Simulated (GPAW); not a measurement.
# A resonance of the P K edge of AlP (F-43m) against bond length

The cell was scaled uniformly, with the atoms at fixed fractional places, and the P K spectrum of atom 1 (4 Al at 2.36 Å (tetrahedral, site symmetry -43m) at V × 1) was computed each time (GPAW, LDA, full core hole (charged cell), 8-atom cell with 5.5 Å between holes, 5×5×5 k points, dipole transitions, Gaussian full width 0.9 eV up to 4 eV, rising linearly to 3.5 eV at 25 eV). One of the maxima over 12 eV that can be followed through the series is drawn at random; its energy counts from each run's own zero, the lowest empty level, and is refined by a parabola through three grid points.

| volume | nearest distance R (Å) | maximum (eV) |
| --- | --- | --- |
| V × 0.94 | 2.312 | 12.90 |
| V × 0.97 | 2.337 | 12.62 |
| V × 1 | 2.360 | 12.35 |
| V × 1.03 | 2.384 | ? |
| V × 1.06 | 2.407 | 11.87 |

The database entry behind the starting cell differs from later determinations by our own check (0.1 to 0.3 % short, probably kX units), so it need not match the best structure at ambient conditions.

**Question.** A scattering resonance should follow E = a + b/R². Fit this to the given rows and predict the maximum at V × 1.03.

With x = 1/R²: 0.18708, 0.18310, 0.17955 and 0.17260 Å⁻², mean 0.18058; the mean of E is 12.435 eV. Σ(x − x̄)(E − Ē) = 0.008085 and Σ(x − x̄)² = 0.0001133, so b = 71.3 eV Å² and a = 12.435 − 71.3 × 0.18058 = -0.45 eV. The line passes the given rows within 0.01 eV. At R = 2.384 Å, x = 0.17595 and E = 12.10 eV. The run gives 12.10 eV: the interpolation misses by +0.00 eV, against a total move of 1.03 eV over the series. The offset a shouldn't be read as the rule's energy origin: the zero itself moves with volume. Over so small a range of R any smooth trend fits this form. The holes are only 5.5 Å apart, so the shape is probably not converged with cell size; no larger cell was run here. The mesh is coarse (0.23 Å⁻¹ between points), so small maxima may be mesh ripples.

Wall times in the study that this comes from, which may hold more runs than are used here (GPAW, LDA, AlP, cutoff 430 eV), all on 4 MPI ranks of Intel Xeon Platinum 8559C (Emerald Rapids), shared host:

| run | atoms | k-mesh | spectrum's k-mesh | empty bands | core hole | wall time |
| --- | --- | --- | --- | --- | --- | --- |
| SCF | 2 | 8×8×8 | – | – | – | 3.9 s |
| core-level spectrum | 8 | 3×3×3 | 5×5×5 | 99 | FCH | 22 s |
| core-level spectrum | 8 | 3×3×3 | 5×5×5 | 94 | FCH | 20 s |
| core-level spectrum | 8 | 3×3×3 | 5×5×5 | 96 | FCH | 22 s |
| core-level spectrum | 8 | 3×3×3 | 5×5×5 | 102 | FCH | 24 s |
| core-level spectrum | 8 | 3×3×3 | 5×5×5 | 105 | FCH | 26 s |

[Hosts, paths, dates, database ids (printed as entryN), source tags and the programs' standing remarks are cut or masked in the printed files.]

[Lists of maxima count a maximum above −3 eV only where it reaches 4 % of the highest in the window and stands out from its surroundings by 2 % of it (1.5 % where it reaches 55 %); shoulders and weaker maxima are passed over, and of the rest the first, up to two pre-edge ones and the few strongest are named.]
